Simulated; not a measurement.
# HfSiO4 (Hafnon): how G0W0 depends on its starting point, part 2 of 2

How much of the starting functional survives in the G0W0 gap of HfSiO4 (Hafnon)?

G0W0 on several functionals, plane waves, PAW. Known limits of the many-body steps: not at the basis limit; no spin-orbit coupling.

So far. Step 2 (G0W0 on PBE): The gap on the mesh goes from 5.47 eV to 7.47 eV, a correction of +2.00 eV. Between the two edge states, bare exchange in place of the xc potential would open the gap by 11.43 eV, and correlation takes back 9.43 eV.

In doubt: masses and optical values from hybrid runs of this build are listed as unsure (steps 3, 4), which bears on the screening that GW takes from such a start.

**3. G0W0 on HSE06**

The same correction from a different start measures what one shot leaves open.

This step: G0W0 on HSE06, plane waves, PAW; PAW set soft_1.

The input, input.yaml:

```yaml
crystal:
  lattice:
    - [-3.28625, 3.28625, 2.9816]
    - [3.28625, -3.28625, 2.9816]
    - [3.28625, 3.28625, -2.9816]
  atoms:
    - { symbol: Hf, position: [0.75, 0.25, 0.5] }
    - { symbol: Hf, position: [0.0, 0.0, 0.0] }
    - { symbol: Si, position: [0.25, 0.75, 0.5] }
    - { symbol: Si, position: [0.5, 0.5, 0.0] }
    - { symbol: O, position: [0.1353, 0.3198, 0.8155] }
    - { symbol: O, position: [0.0698, 0.7543, 0.6845] }
    - { symbol: O, position: [0.5043, 0.3198, 0.1845] }
    - { symbol: O, position: [0.0698, 0.3853, 0.3155] }
    - { symbol: O, position: [0.6147, 0.9302, 0.6845] }
    - { symbol: O, position: [0.6802, 0.8647, 0.1845] }
    - { symbol: O, position: [0.2457, 0.9302, 0.3155] }
    - { symbol: O, position: [0.6802, 0.4957, 0.8155] }
kpoints:
  mp_grid: { grid: [4, 4, 4] }
hamiltonian:
  xc: hse06
  pseudopotentials: { kind: paw, paw: { folder: soft_1 } }
scf:
  occupations: { method: fixed }
gw:
  n_empty_bands: 328
  ecut_chi: 108
  qp_bands: [v4, c4]
  qp_kpoints: band_edges
  screening: { model: contour_deformation }
```

Run with:

```bash
dft run input.yaml --threads 4 --pin off --max-ram 138240MiB --backend cuda --events-out ev --progress --plain --runs-dir out --devices 1 --max-vram 26GiB
```

Numbers of over 12 decimals in the logs are rounded to 6 here.

What it wrote:

```text
GPUs: using 1 of 1 available (devices: 1).
[...]
davidson cushion auto → on  (no smearing: the cushion is to keep the highest requested band from converging to the state above it; pin scf.eigensolver.cushion to override)
[...]
GPU FFT provider: cuFFT
GPU libraries: cuBLAS 13.8.2, cuFFT 12.4.0, cuSOLVER 12.3.4
Crystal: 12 atoms, lattice volume = 128.798 Å³
Basis set: ecut = 420 eV, 2513 PW (Γ)
Bands: 66, of which v1, the nominal top of the filled ones, is band 54 counted from 1 (53 counted from 0)
Symmetry: 16 space group operations
[...]
k-points: 13 of 64
[...]
GPU buffer pool allocated for 64000 grid points (all kernels)
[...]
SCF iter   1: F=—  HF=-37280.844891 eV  |F-HF|=—  |Δ(HF+E_count)|=         —  Δρ=1.11e-1  dr2=2.35e1  ethr=1.00e-1  ⟨swp⟩=4.5  Hψ=2767  notcnv=0
[...]
SCF iter   6: F=-37273.382338 eV  HF=-37273.382400 eV  |F-HF|=6.15e-5  |Δ(HF+E_count)|=   1.55e-3  Δρ=6.24e-4  dr2=3.72e-4  ethr=7.85e-6  ⟨swp⟩=3.0  Hψ=2219  notcnv=0
SCF 1 stopped early in 6 iterations: F = -37273.382338 eV  dr2 = 3.72e-4
[...]
GPU FFT provider: cuFFT
GPU libraries: cuBLAS 13.8.2, cuFFT 12.4.0, cuSOLVER 12.3.4
[...]
GPU buffer pool allocated for 64000 grid points (all kernels)
[...]
Frozen-core exchange: fock
[...]
Internal energy: -37274.496651 eV  (E = F + TS)
E sigma→0 (E₀):  -37274.496651 eV
Fermi energy:    8.208209 eV
[...]
--- Band table (eV; the first three rows and the last of 13) ---
  k-point 0: bands = [... 50 lower, 7.6152, 7.6602, 7.6602, 8.2082, 15.9425, 16.1918, 16.2893, 16.3582, ... 2 higher]
  k-point 1: bands = [... 50 lower, 7.3643, 7.5207, 7.6171, 7.9496, 15.7210, 15.7444, 16.2610, 16.3377, ... 2 higher]
  k-point 2: bands = [... 50 lower, 7.2618, 7.2618, 7.5902, 7.5902, 15.4998, 15.4998, 16.6453, 16.6453, ... 2 higher]
  k-point 12: bands = [... 50 lower, 7.0732, 7.0732, 7.3373, 7.3373, 16.3923, 16.3923, 16.7654, 16.7654, ... 2 higher]
  guard bands above this table: 6 of the run's 66 bands. The solve was not asked for them (output.publish_guard_bands: true or output.eigenvalues: true publishes all)
[...]
0    51      7.6152   -26.3474     4.3587   -21.7954  0.8087     7.4217     7.4220  root
     0    52      7.6602   -26.9964     4.1399   -22.7268  0.8162     7.5305     7.5306  root
     0    53      7.6602   -26.9964     4.1399   -22.7268  0.8162     7.5305     7.5306  root
     0    54      8.2082   -26.6320     4.3025   -22.2000  0.8108     8.0786     8.0787  root
     0    55     15.9425   -11.4842    -4.6713   -17.0545  0.8428    16.8471    16.8415  root
     0    56     16.1918   -11.7061    -4.4016   -17.0467  0.8418    17.1366    17.1307  root
     0    57     16.2893    -8.7422    -3.8964   -13.3039  0.8640    16.9566    16.9545  root
     0    58     16.3582   -12.2029    -4.4720   -17.6379  0.8475    17.3270    17.3213  root
[...]
12    55     16.3923   -12.5539    -4.4105   -17.9599  0.8373    17.3947    17.3878  root
    12    56     16.3923   -12.5539    -4.4105   -17.9599  0.8373    17.3947    17.3878  root
    12    57     16.7654   -11.9948    -4.2955   -17.2866  0.8522    17.7673    17.7616  root
    12    58     16.7654   -11.9948    -4.2955   -17.2866  0.8522    17.7673    17.7616  root
[key lines of the parts left out:]
Free energy (F): -37274.496651 eV
```

It took 55 s on 1 × NVIDIA H100 80GB HBM3 (shared by 3 runs) with 4 threads of AMD EPYC 7R13 (Zen 3), shared host; peak memory 2.2 GiB; 88 s of CPU time.

Numbers from this step:

```yaml
bands_summed: 382
rpa_eps_infinity_on_this_mesh_eigenvalues: 3.093, 3.093, 3.257
plane_waves_in_the_screening_matrix: 345
q_points_in_the_mesh: 64
g0w0_gap_on_the_mesh: 8.250 eV
k_of_the_valence_top: 0, 0, 0
k_of_the_conduction_bottom: 0, 0, -0.5
starting_gap_on_the_mesh: 7.285 eV
z_at_the_valence_top: 0.8108
z_at_the_conduction_bottom: 0.8511
least_direct_g0w0_gap_on_the_computed_points: 8.741 eV
```

Against the run with 4×4×4 mesh, 328 empty bands, screening to 108 eV, PAW set soft_1 files on PBE, the gap moves by +0.78 eV, while the start moved by +1.81 eV.

**4. G0W0 on PBE0**

This step: G0W0 on PBE0, plane waves, PAW; PAW set soft_1.

Edit input.yaml of step 3 so:

```diff
@@ -21,3 +21,3 @@
 hamiltonian:
-  xc: hse06
+  xc: pbe0
   pseudopotentials: { kind: paw, paw: { folder: soft_1 } }
```

What it wrote:

```text
GPUs: using 1 of 1 available (devices: 1).
[...]
GPU FFT provider: cuFFT
GPU libraries: cuBLAS 13.8.2, cuFFT 12.4.0, cuSOLVER 12.3.4
Crystal: 12 atoms, lattice volume = 128.798 Å³
Basis set: ecut = 420 eV, 2513 PW (Γ)
Bands: 66, of which v1, the nominal top of the filled ones, is band 54 counted from 1 (53 counted from 0)
Symmetry: 16 space group operations
[...]
k-points: 13 of 64
[...]
0    57     16.6363    -8.7269    -3.8012   -12.9401  0.8703    17.0490    17.0483  root
     0    58     16.7401   -12.1774    -4.3525   -17.2139  0.8551    17.4266    17.4241  root
[...]
12    55     16.7807   -12.5295    -4.2859   -17.5333  0.8458    17.5016    17.4985  root
    12    56     16.7807   -12.5295    -4.2859   -17.5333  0.8458    17.5016    17.4985  root
    12    57     17.1427   -11.9604    -4.1820   -16.8615  0.8593    17.8643    17.8618  root
    12    58     17.1427   -11.9604    -4.1820   -16.8615  0.8593    17.8643    17.8618  root
[key lines of the parts left out:]
Free energy (F): -37270.980397 eV
Fermi energy:    7.808296 eV
```

Run time: 69 s. Hardware: 1 × NVIDIA H100 80GB HBM3 (shared by 3 runs) with 4 threads; peak memory 2.2 GiB; 81 s of CPU time.

Numbers from this step:

- bands summed: 382
- RPA ε∞ on this mesh (eigenvalues): 2.975, 2.975, 3.129
- plane waves in the screening matrix: 345
- G0W0 gap on the mesh: 8.472 eV
- k of the valence top: 0, 0, 0
- k of the conduction bottom: 0, 0, -0.5
- starting gap on the mesh: 8.061 eV
- least direct G0W0 gap on the computed points: 8.964 eV

Against the run with 4×4×4 mesh, 328 empty bands, screening to 108 eV, PAW set soft_1 files on HSE06, the gap moves by +0.22 eV, while the start moved by +0.78 eV.

**5. The starts together**

All on the 4×4×4 mesh with 328 empty bands and screening to 108 eV. Times are wall times on 1 × NVIDIA H100 80GB HBM3 (shared by 3 runs) with 4 threads of AMD EPYC 7R13 (Zen 3), shared host, good to a factor of about two.

```tsv
start	starting gap (eV)	shift (eV)	G0W0 gap (eV)	RPA ε∞ (harmonic mean)	Z (valence, conduction)	time
PBE	5.47	+2.00	7.47	3.76	0.78, 0.82	27 s
HSE06	7.29	+0.96	8.25	3.15	0.81, 0.85	55 s
PBE0	8.06	+0.41	8.47	3.02	0.82, 0.86	69 s
```

The parts of the quasiparticle energy at the two band edges (eV; QP = start + Σx + Σc − Vxc):

```tsv
run	edge	start	Σx	Σc	Vxc	Z	QP
PBE	valence top	9.44	-26.62	4.78	-20.95	0.78	8.56
PBE	conduction bottom	14.91	-10.98	-4.65	-16.75	0.82	16.03
HSE06	valence top	8.21	-26.63	4.30	-22.20	0.81	8.08
HSE06	conduction bottom	15.50	-10.50	-4.36	-15.69	0.85	16.33
PBE0	valence top	7.81	-26.63	4.17	-22.61	0.82	7.96
PBE0	conduction bottom	15.87	-10.46	-4.25	-15.26	0.86	16.43
```

For a hybrid start, Vxc holds its share of exact exchange.

**6. Results**

| Item | Value |
| --- | --- |
| G0W0@PBE | 7.47 eV (start 5.47 eV) |
| G0W0@HSE06 | 8.25 eV (start 7.29 eV) |
| G0W0@PBE0 | 8.47 eV (start 8.06 eV) |
| known limits | not at the basis limit; no spin-orbit coupling |

What this shows: The starting gaps span 2.59 eV and the G0W0 gaps 1.00 eV. Between PBE and PBE0, 1.00 eV of the 2.59 eV survives, 39 %. PBE0 screens less than PBE (ε∞ 3.02 against 3.76). Of the 1.00 eV by which its G0W0 gap is higher, the correlation part gives +1.01 eV, and exchange with the one-particle terms, which follow the orbitals, −0.01 eV. The smallest correction, +0.41 eV, is on PBE0, the start nearest to reproducing itself. Bands and cutoff are finite, so the gap is not at the basis limit. The miss can reach some tenths of an eV and take either sign; the mesh is an error of its own. The many-body steps are scalar-relativistic: spin-orbit coupling is not in them.

[Paths, hosts, dates, memory and timing lines, banners, echoed tables and standing remarks are left out of the program output.]

[Logs are printed without paths, hosts, clocks, repeated set-up lines and the standing remarks that a program may print on its own settings, such as how far it seeks lower states.]

[Runs of the session that timed out or met a known fault of the program may be left out.]

[Cells called generated may have been cut or substituted from an entry of the Crystallography Open Database or the Materials Project.]

[Hosts, paths, dates, database ids (printed as entryN), source tags and the programs' standing remarks are cut or masked in the printed files.]
